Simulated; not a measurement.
**Charge state −1 of N_i (void) in C (Fd-3m)**

Wanted: the geometry of N_i (void) at charge −1 in C (Fd-3m), and the states that it brings. We take a cell of 128 host atoms with 1 N put in.

Calculated with an electronic-structure code; plane-wave PAW DFT, PBEsol; relaxation and single points of a defect supercell at fixed charge in a uniform background.

**1. Set-up**

The cell holds 129 atoms: 128 C and 1 N. Its edges and angles: a = 10.052 Å, b = 10.052 Å, c = 10.052 Å, α = 60.0°, β = 60.0°, γ = 60.0°. It derives from C (space group Fd-3m). Nearest the centre at fractional (0.188, 0.688, 0.688): N129 at 0.00 Å, C61 at 1.54 Å, C55 at 1.54 Å, C31 at 1.54 Å, C63 at 1.54 Å, C54 at 1.78 Å, C56 at 1.78 Å, C62 at 1.78 Å. The cell carries charge −1.

Screening for the image-charge correction: ε∞ = 5.87, ε0 = 5.87, from a response run on this crystal (DFPT, PBEsol) at that run's own cell.

The cell's shortest repeat is 10.1 Å.

The total moment is held at 2 μB.

**2. Relaxing the atoms, PBEsol**

Random displacements of about 0.05 Å break the site symmetry at the start, so that the relaxation can reach a distorted minimum if there is one. Forces are taken at one point at (¼, ¼, ¼). The cell holds 1 electron more than the neutral one, with a uniform background that keeps it neutral on the whole. The moment is locked at 2 μB to get this spin state; other moments, where tried, are runs of their own.

qm1_M2.relax/input.yaml reads:

```yaml
crystal:
  lattice:
    - [0.0, 1.77688093, 1.77688093]
    - [1.77688093, 0.0, 1.77688093]
    - [1.77688093, 1.77688093, 0.0]
  atoms:
    - { symbol: C, position: [0.0, 0.0, 0.0] }
    - { symbol: C, position: [0.25, 0.25, 0.25] }
  supercell: [4, 4, 4]
  defects:
    - { interstitial: { symbol: "N", position: [0.1875, 0.6875, 0.6875] } }
total_charge: -1
basis:
  ecutwfc: 420
  xc_grid: 2
hamiltonian:
  xc: pbesol
  pseudopotentials: { kind: paw, paw: { folder: soft_1 }, xc_functional: pbe }
kpoints:
  mp_grid: { grid: [1, 1, 1], shift: [0.25, 0.25, 0.25] }
magnetization:
  spin_polarized: true
  initial_magnetization: 2
  spin_locking: { lock_magnetization: hard }
scf:
  occupations: { method: fixed }
  max_iter: 100
output:
  forces: true
  charged_corrections: { epsilon: 5.87, static_epsilon: 5.87 }
relax:
  f_tol: 0.02
  max_steps: 80
  random_displacement: { amplitude: 0.05, seed: 8239 }
checkpoint:
  write: "../qm1_M2.relax.run"
  compress: false
  write_wavefunctions: true
  write_every: 100000
```

Started as:

```sh
> dft run input.yaml --threads 4 --pin off --max-ram 7536MiB --backend cpu --events-out ev --progress --plain --runs-dir out
```

Numbers of over 12 decimals in the logs are rounded to 6 here.

The log of the run:

```text
[... repeated set-up lines and file paths are left out, and long positions are rounded to six places ...]
Engine: dft, aarch64-unknown-linux-gnu
Pseudopotentials: kind: paw
Pseudopotential: C, paw, valence charge 4, recommended cutoff 420 eV (normal), soft_1/C.paw
Pseudopotential: N, paw, valence charge 5, recommended cutoff 420 eV (normal), soft_1/N.paw
Functional definition: PBEsol
  exchange = pbesol_x
  correlation = pbesol_c
Crystal: 129 atoms, lattice volume = 718.100 Å³
Basis set: ecut = 420 eV, 14163 PW (Γ), exchange–correlation on 144×144×144 points (8 copies of the dense FFT grid, shifted against one another)
Bands: 389, of which v1, the nominal top of the filled ones, is band 259 counted from 1 (258 counted from 0)
Symmetry: 1 space group operations
k-points: 1
Non-local potential: C, projectors of the file, l = 0: 2, l = 1: 2, l = 2: 1
Non-local potential: N, projectors of the file, l = 0: 2, l = 1: 2, l = 2: 1
PAW form: soft (Blöchl's): semilocal exchange-correlation on the pseudo side does not see the compensation charge
PAW frozen core: C, regenerated for the run's functional, and the local potential with it (the file was generated under x = pbe(κ = 0.804, μ = 0.219515), c = pbe(β = 0.066725))
PAW frozen core: N, regenerated for the run's functional, and the local potential with it (the file was generated under x = pbe(κ = 0.804, μ = 0.219515), c = pbe(β = 0.066725))
PAW one-centre angular grid: C, 110 points (default); XC on 64 Gauss nodes
PAW one-centre angular grid: N, 110 points (default); XC on 64 Gauss nodes
Initial density: superposition of atomic densities (chi_scale 0.1, normalization cell, long waves kept (reshape's long-wave potential 0.20 eV rms))
Starting moments: Σ|m| = 2 μB on 129 of 129 sites
Initial wavefunctions: pseudopotential atomic-orbital guess
Functional: x = pbesol(κ = 0.804, μ = 0.123457), c = pbesol(β = 0.046)
SCF iter   1: F=—  HF=-31938.281941 eV  |F-HF|=—  |Δ(HF+E_count)|=         —  Δρ=7.10e-2 (↑7.10e-2 ↓7.09e-2)  dr2=9.93e1  dr2_m=5.79e-1  M=2.000 μB ∫|m|=2.001 μB  β_m=0.30  ethr=3.10e-3  ⟨swp⟩=4.0  Hψ=2638  notcnv=0  defer=240
preconditioner: auto → Resta (q_TF=auto, 2.584 Å⁻¹)  ε∞=4.3  [insulator: Δε(μ)=0.167 eV  Ē_g=17.254 eV  n_scr=180 (ndim 8)  ℏωp=31.5 eV  f_vac=0.000  ε∞_Penn≈4.3]
spin=Collinear: Resta preconditioning applied to the charge; magnetization (m = ρ↑ − ρ↓) channel mixes plain (no charge-response kernel on spin).
SCF iter   2: F=—  HF=-31920.461281 eV  |F-HF|=—  |Δ(HF+E_count)|=    1.78e1  Δρ=5.18e-2 (↑5.18e-2 ↓5.14e-2)  dr2=5.29e1  dr2_m=3.53e-1  M=2.000 μB ∫|m|=2.005 μB  β_m=0.65  ethr=3.10e-3  ⟨swp⟩=3.0  Hψ=1321  notcnv=0  defer=251
SCF iter   3: F=—  HF=-31900.164770 eV  |F-HF|=—  |Δ(HF+E_count)|=    2.03e1  Δρ=5.37e-3 (↑5.37e-3 ↓5.30e-3)  dr2=7.14e-1  dr2_m=5.06e-3  M=2.000 μB ∫|m|=2.096 μB  β_m=0.65  ethr=3.10e-3  ⟨swp⟩=3.0  Hψ=1068  notcnv=0  defer=255
SCF iter   4: F=—  HF=-31900.188840 eV  |F-HF|=—  |Δ(HF+E_count)|=   2.41e-2  Δρ=2.85e-3 (↑2.85e-3 ↓2.35e-3)  dr2=1.45e-1  dr2_m=2.43e-3  M=2.000 μB ∫|m|=2.083 μB  β_m=0.71  ethr=1.38e-4  ⟨swp⟩=3.0  Hψ=1334  notcnv=0  defer=256
SCF iter   5: F=—  HF=-31900.222143 eV  |F-HF|=—  |Δ(HF+E_count)|=   3.33e-2  Δρ=1.12e-3 (↑1.12e-3 ↓9.91e-4)  dr2=2.16e-2  dr2_m=4.25e-4  M=2.000 μB ∫|m|=2.088 μB  β_m=0.85  ethr=2.81e-5  ⟨swp⟩=3.0  Hψ=809  notcnv=0  defer=256
SCF iter   6: F=—  HF=-31900.230625 eV  |F-HF|=—  |Δ(HF+E_count)|=   8.48e-3  Δρ=3.00e-4 (↑3.00e-4 ↓2.71e-4)  dr2=1.71e-3  dr2_m=5.88e-5  M=2.000 μB ∫|m|=2.092 μB  β_m=0.77  ethr=4.17e-6  ⟨swp⟩=2.5  Hψ=969  notcnv=0  defer=256
SCF iter   7: F=—  HF=-31900.230339 eV  |F-HF|=—  |Δ(HF+E_count)|=   2.86e-4  Δρ=4.60e-5 (↑4.60e-5 ↓3.62e-5)  dr2=2.21e-5  dr2_m=3.80e-6  M=2.000 μB ∫|m|=2.093 μB  β_m=0.83  ethr=3.29e-7  ⟨swp⟩=2.0  Hψ=1298  notcnv=0  defer=256
SCF iter   8: F=—  HF=-31900.230354 eV  |F-HF|=—  |Δ(HF+E_count)|=   1.54e-5  Δρ=1.58e-5 (↑9.86e-6 ↓1.58e-5)  dr2=1.51e-6  dr2_m=6.43e-7  M=2.000 μB ∫|m|=2.094 μB  β_m=0.88  ethr=1.93e-9  ⟨swp⟩=4.0  Hψ=1827  notcnv=0
SCF iter   9: F=-31900.230355 eV  HF=-31900.230355 eV  |F-HF|=3.89e-8  |Δ(HF+E_count)|=   6.73e-7  Δρ=4.33e-6 (↑2.46e-6 ↓4.33e-6)  dr2=1.00e-7  dr2_m=5.18e-8  M=2.000 μB ∫|m|=2.094 μB  ethr=2.92e-10  ⟨swp⟩=3.0  Hψ=1397  notcnv=0
SCF 1 converged in 9 iterations: F = -31900.230355 eV  dr2 = 1.00e-7
  greatest PAW one-centre occupation: 0.906 electrons in one spin orbital (limit 2), on the N atom at site 128 (counted from 0), in its partial waves of l = 0
relax step   1: F+E_penalty+E_count = -31900.23035484 eV  Δ(F+E_penalty+E_count) = +0.000e0 eV  max|allowed force component| = 7.720e0 eV/Å  Δτ_max = 0.0000 Å  (9 SCF iters, dr2 threshold 1.00e-5 eV, accepted)
[... the SCF cycles and remarks between the steps are left out from here to the last step ...]
relax step   2: F+E_penalty+E_count = -31908.61529048 eV  Δ(F+E_penalty+E_count) = -8.385e0 eV  max|allowed force component| = 4.138e0 eV/Å  Δτ_max = 0.0880 Å  (7 SCF iters, dr2 threshold 1.00e-4 eV, accepted)
relax step   3: F+E_penalty+E_count = -31910.77838318 eV  Δ(F+E_penalty+E_count) = -2.163e0 eV  max|allowed force component| = 2.479e0 eV/Å  Δτ_max = 0.2000 Å  (7 SCF iters, dr2 threshold 1.00e-4 eV, accepted)
relax step   4: F+E_penalty+E_count = -31911.25221352 eV  Δ(F+E_penalty+E_count) = -4.738e-1 eV  max|allowed force component| = 1.223e0 eV/Å  Δτ_max = 0.1451 Å  (6 SCF iters, dr2 threshold 1.00e-4 eV, accepted)
relax step   5: F+E_penalty+E_count = -31911.62259170 eV  Δ(F+E_penalty+E_count) = -3.704e-1 eV  max|allowed force component| = 2.208e0 eV/Å  Δτ_max = 0.1591 Å  (7 SCF iters, dr2 threshold 1.00e-4 eV, accepted)
relax step   6: F+E_penalty+E_count = -31912.43574234 eV  Δ(F+E_penalty+E_count) = -8.132e-1 eV  max|allowed force component| = 3.159e0 eV/Å  Δτ_max = 0.1943 Å  (7 SCF iters, dr2 threshold 1.00e-4 eV, accepted)
relax step   7: F+E_penalty+E_count = -31913.47786125 eV  Δ(F+E_penalty+E_count) = -1.042e0 eV  max|allowed force component| = 2.861e0 eV/Å  Δτ_max = 0.1950 Å  (7 SCF iters, dr2 threshold 1.00e-4 eV, accepted)
relax step   8: F+E_penalty+E_count = -31914.77081848 eV  Δ(F+E_penalty+E_count) = -1.293e0 eV  max|allowed force component| = 4.005e0 eV/Å  Δτ_max = 0.1963 Å  (7 SCF iters, dr2 threshold 1.00e-4 eV, accepted)
relax step   9: F+E_penalty+E_count = -31916.20585768 eV  Δ(F+E_penalty+E_count) = -1.435e0 eV  max|allowed force component| = 7.508e0 eV/Å  Δτ_max = 0.1946 Å  (7 SCF iters, dr2 threshold 1.00e-4 eV, accepted)
relax step  10: F+E_penalty+E_count = -31917.74576380 eV  Δ(F+E_penalty+E_count) = -1.540e0 eV  max|allowed force component| = 6.296e0 eV/Å  Δτ_max = 0.1961 Å  (6 SCF iters, dr2 threshold 1.00e-4 eV, accepted)
relax step  11: F+E_penalty+E_count = -31918.30868978 eV  Δ(F+E_penalty+E_count) = -5.629e-1 eV  max|allowed force component| = 7.722e0 eV/Å  Δτ_max = 0.1990 Å  (6 SCF iters, dr2 threshold 1.00e-4 eV, accepted)
relax step  12: F+E_penalty+E_count = -31920.19023446 eV  Δ(F+E_penalty+E_count) = -1.882e0 eV  max|allowed force component| = 1.623e0 eV/Å  Δτ_max = 0.2000 Å  (6 SCF iters, dr2 threshold 1.00e-4 eV, accepted)
relax step  13: F+E_penalty+E_count = -31920.28168748 eV  Δ(F+E_penalty+E_count) = -9.145e-2 eV  max|allowed force component| = 1.401e0 eV/Å  Δτ_max = 0.1297 Å  (5 SCF iters, dr2 threshold 1.00e-4 eV, accepted)
relax step  14: F+E_penalty+E_count = -31920.32225892 eV  Δ(F+E_penalty+E_count) = -4.057e-2 eV  max|allowed force component| = 9.019e-1 eV/Å  Δτ_max = 0.0750 Å  (5 SCF iters, dr2 threshold 1.00e-4 eV, accepted)
relax step  15: F+E_penalty+E_count = -31920.39655843 eV  Δ(F+E_penalty+E_count) = -7.430e-2 eV  max|allowed force component| = 9.143e-2 eV/Å  Δτ_max = 0.0275 Å  (5 SCF iters, dr2 threshold 1.00e-4 eV, accepted)
relax step  16: F+E_penalty+E_count = -31920.39831690 eV  Δ(F+E_penalty+E_count) = -1.758e-3 eV  max|allowed force component| = 1.031e-1 eV/Å  Δτ_max = 0.0036 Å  (5 SCF iters, dr2 threshold 5.22e-7 eV, accepted)
relax step  17: F+E_penalty+E_count = -31920.39856700 eV  Δ(F+E_penalty+E_count) = -2.501e-4 eV  max|allowed force component| = 3.782e-2 eV/Å  Δτ_max = 0.0020 Å  (4 SCF iters, dr2 threshold 6.64e-7 eV, accepted)
SCF iter   1: F=—  HF=-31920.399296 eV  |F-HF|=—  |Δ(HF+E_count)|=         —  Δρ=5.60e-5 (↑5.60e-5 ↓4.40e-5)  dr2=2.88e-5  dr2_m=5.51e-6  M=2.000 μB ∫|m|=2.097 μB  β_m=0.30  ethr=4.68e-8  ⟨swp⟩=5.0  Hψ=1469  notcnv=0  defer=248
SCF iter   2: F=—  HF=-31920.398569 eV  |F-HF|=—  |Δ(HF+E_count)|=   7.27e-4  Δρ=3.96e-5 (↑3.96e-5 ↓3.07e-5)  dr2=1.31e-5  dr2_m=2.92e-6  M=2.000 μB ∫|m|=2.097 μB  β_m=0.63  ethr=5.56e-9  ⟨swp⟩=2.0  Hψ=797  notcnv=0  defer=246
SCF iter   3: F=—  HF=-31920.398569 eV  |F-HF|=—  |Δ(HF+E_count)|=   1.80e-7  Δρ=3.75e-6 (↑3.75e-6 ↓3.66e-6)  dr2=1.03e-7  dr2_m=3.83e-8  M=2.000 μB ∫|m|=2.097 μB  β_m=0.67  ethr=2.53e-9  ⟨swp⟩=3.0  Hψ=1053  notcnv=0  defer=246
iter 4 did not close the SCF: its close was put off for a magnetic moment that had not settled (scf_convergence_deferred on its scf_iter line)
SCF iter   4: F=-31920.398569 eV  HF=-31920.398569 eV  |F-HF|=4.94e-9  |Δ(HF+E_count)|=   4.24e-8  Δρ=1.33e-6 (↑1.19e-6 ↓1.33e-6)  dr2=1.09e-8  dr2_m=4.89e-9  M=2.000 μB ∫|m|=2.097 μB  β_m=0.79  ethr=1.93e-11  ⟨swp⟩=4.0  Hψ=1918  notcnv=0
SCF iter   5: F=-31920.398569 eV  HF=-31920.398569 eV  |F-HF|=1.46e-10  |Δ(HF+E_count)|=   7.81e-9  Δρ=2.32e-7 (↑2.05e-7 ↓2.32e-7)  dr2=6.21e-10  dr2_m=1.40e-10  M=2.000 μB ∫|m|=2.097 μB  ethr=2.10e-12  ⟨swp⟩=1.0  Hψ=1839  notcnv=0
SCF 18 converged in 5 iterations: F = -31920.398569 eV  dr2 = 6.21e-10
relax step  18: F+E_penalty+E_count = -31920.39856882 eV  Δ(F+E_penalty+E_count) = -1.822e-6 eV  max|allowed force component| = 1.537e-2 eV/Å  Δτ_max = 0.0012 Å  (5 SCF iters, accepted)
NSCF: frozen V_eff on 1 k-points
the band table was solved once a step of the walk had ended and its energy, with any forces and stress, was formed, with the checks that follow a solve (3635 applications of the Hamiltonian). They found nothing against the state; [...]
SCF converged after 5 iterations
Magnetization: 2.0000 μB (260.0000 up, 258.0000 down)
Absolute magnetization: 2.0992 μB (∫|ρ↑−ρ↓|, with the PAW one-centre terms)
Spin contamination: 0.0026 ħ² per cell (⟨S²⟩ above its minimum at these occupations)
Per-site moments (μB) at R_I (Å): [(0.0026493, 0.632892), (0.00169076, 0.634083), (0.00118518, 0.634380), [... 126 left out ...]
Free energy (F): -31920.398569 eV
Harris-Foulkes:  -31920.398569 eV  (|F-HF|=1.46e-10)
Internal energy: -31920.398569 eV  (E = F + TS)
E sigma→0 (E₀):  -31920.398569 eV
Fermi energy:    17.010262 (↑ 17.942482, ↓ 14.139605) eV
--- Per-component energies (eV) ---
  E_band       = 2363.748971
  E_kinetic    = 11741.338274
  E_local      = -7200.564756  (includes V_loc(G=0)·N_el)
  E_nonlocal   = 2988.059283
  E_hartree    = 1748.779486
  E_xc         = -6157.973889
  E_vxc        = -7632.718312  (∫ρ·V_xc dr)
  E_paw        = -12429.715828  (= ΣΔE_a)
  E_vpaw       = -1029.928263  (= ΣTr[D̂ρ^β])
  E_aug_tail   = 0.003579  (compensation charges beyond the density's cutoff)
  E_ewald      = -22613.053679
  E_core_change = 2.728961  (= ΣΔE_core)
  E_smearing   = -0.000000  (= −TS)
  E_closure    = 0.000000  (closes the sum)
  E_deformation_potential = -21.960892  (in the stress; not in F)
  Σ components = -31920.398569   (vs F -31920.398569, Δ=0.00e0)
--- Forces (eV/Å), atoms counted from 1 ---
  atom   1  C      0.00117443     0.00177880     0.00064757
  atom   2  C     -0.00206113    -0.00071421    -0.00106112
  [... 27 atoms left out ...]
  atom  30  C      0.00003318     0.00114359    -0.00224595
  atom  31  C      0.00003719    -0.00283192     0.00005139
  atom  32  C     -0.00088110     0.00014224     0.00015785
  [... 21 atoms left out ...]
  atom  54  C     -0.00044603     0.00216776    -0.00000131
  atom  55  C     -0.00605520    -0.00390983    -0.00578385
  atom  56  C     -0.00600366     0.00015534    -0.00468106
  [... 4 atoms left out ...]
  atom  61  C     -0.00140643    -0.00177694     0.00214469
  atom  62  C      0.00044198     0.00117502    -0.00208636
  atom  63  C     -0.00576219     0.00254830    -0.00576446
  [... 65 atoms left out ...]
  atom 129  N      0.01277754    -0.00276411     0.01537055
  max |Σ_I F_I| component: 1.50e-5 eV/Å
--- Charged-cell corrections in eV (Makov–Payne, q = -1.000 e, ε = 5.870) ---
  F (periodic)     = -31920.398569  (uncorrected; the corrections below are reported, never added to it)
  E_corr1          = +0.395605  (monopole, q²α_M/2εL)
  F Makov-Payne    = -31920.002964  (F + E_corr1; no measured alignment; for a localised charge, not one spread in a band: unchecked)
  no potential alignment in this run, which stands beside a crystal: run the host's input off dft write-host-input, and read the two finished runs by dft place-levels (neither reads a slab, a wire or a sheet, whose cell leaves a vacuum)
--- Band table (eV) ---
  k-point 0 ↑: bands = ["-8.5242", "-7.6993", "-7.0538", "-6.6265", [... 381 left out ...] "24.5562", "24.5836", "24.6148", "24.6261"]
  k-point 0 ↓: bands = ["-8.3831", "-7.6350", "-7.0247", "-6.5893", [... 381 left out ...] "24.5876", "24.5984", "24.6456", "24.6463"]
--- Relaxed structure (18 steps of the walk, 18 accepted, 0 SCFs on fresh bases) ---
  F+E_penalty+E_count = -31920.39856882 eV   max|allowed force component| = 1.537e-2 eV/Å
  atoms:
    - { symbol: C, position: [-1.5139111430867712e-6, 0.000242, -0.001273] }
    - { symbol: C, position: [0.062119, 0.063660, 0.060847] }
    [... 27 atoms left out ...]
    - { symbol: C, position: [0.059150, 0.815925, 0.559250] }
    - { symbol: C, position: [-0.007251, 0.755229, 0.746817] }
    - { symbol: C, position: [0.052184, 0.823899, 0.808107] }
    [... 21 atoms left out ...]
    - { symbol: C, position: [0.308010, 0.566003, 0.552457] }
    - { symbol: C, position: [0.233041, 0.511740, 0.733146] }
    - { symbol: C, position: [0.354168, 0.521030, 0.854288] }
    [... 4 atoms left out ...]
    - { symbol: C, position: [0.246708, 0.755229, 0.492856] }
    - { symbol: C, position: [0.308006, 0.823896, 0.552286] }
    - { symbol: C, position: [0.232711, 0.772624, 0.732815] }
    [... 65 atoms left out ...]
    - { symbol: N, position: [0.264849, 0.610622, 0.765007] }
```

Elapsed: 10 min, on 4 threads of Arm Neoverse V1, shared host; peak memory 3.3 GiB; 39 min of CPU time.

Step by step:

```tsv
step	energy less that of the first step (eV)	largest force component (eV/Å)
1	0.0000	7.7199
2	-8.3849	4.1378
3	-10.5480	2.4790
4	-11.0219	1.2233
5	-11.3922	2.2080
6	-12.2054	3.1594
7	-13.2475	2.8611
8	-14.5405	4.0053
9	-15.9755	7.5081
10	-17.5154	6.2956
11	-18.0783	7.7223
12	-19.9599	1.6232
13	-20.0513	1.4008
14	-20.0919	0.9019
15	-20.1662	0.0914
16	-20.1680	0.1031
17	-20.1682	0.0378
18	-20.1682	0.0154
```

The atoms that moved most (Å, from the sites as typed, ahead of the random displacement):

```tsv
atom	dx	dy	dz	length
N129	0.004	1.099	0.003	1.099
C56	0.002	0.592	0.001	0.592
C63	0.038	-0.246	0.038	0.252
C55	-0.037	-0.242	-0.037	0.247
C49	0.043	0.200	-0.048	0.210
C87	-0.048	0.200	0.043	0.210
C62	0.008	-0.106	0.049	0.117
C32	0.049	-0.106	0.008	0.117
```

The largest force component ends at 0.0154 eV/Å, within the tolerance of 0.02 eV/Å. The energy fell by 20.17 eV, counted from the randomly displaced start.

Neighbours of N129 at the end:

```tsv
atom	distance (Å)
C56	1.269
C63	1.383
C55	1.390
C32	2.185
C62	2.185
C24	2.188
C54	2.189
C49	2.205
C87	2.205
```

Among the bonds that opened: C56–C63 1.54 to 2.17 Å; C56–C55 1.54 to 2.16 Å.

Among the atoms that came to bonding distance: C56–N129 1.27 Å (from 1.78).

(Continued in part 2 of 2.)

[Logs are printed without paths, hosts, clocks, repeated set-up lines and the standing remarks that a program may print on its own settings, such as how far it seeks lower states.]

[Hosts, paths, dates, database ids (printed as entryN), source tags and the programs' standing remarks are cut or masked in the printed files.]

[A defect's name tells the site on which it was built; relaxed atoms can leave that site.]

[For some hosts the program warned that the k-mesh of the response run may be too coarse for force constants and the static dielectric constant; such warnings are not shown here.]
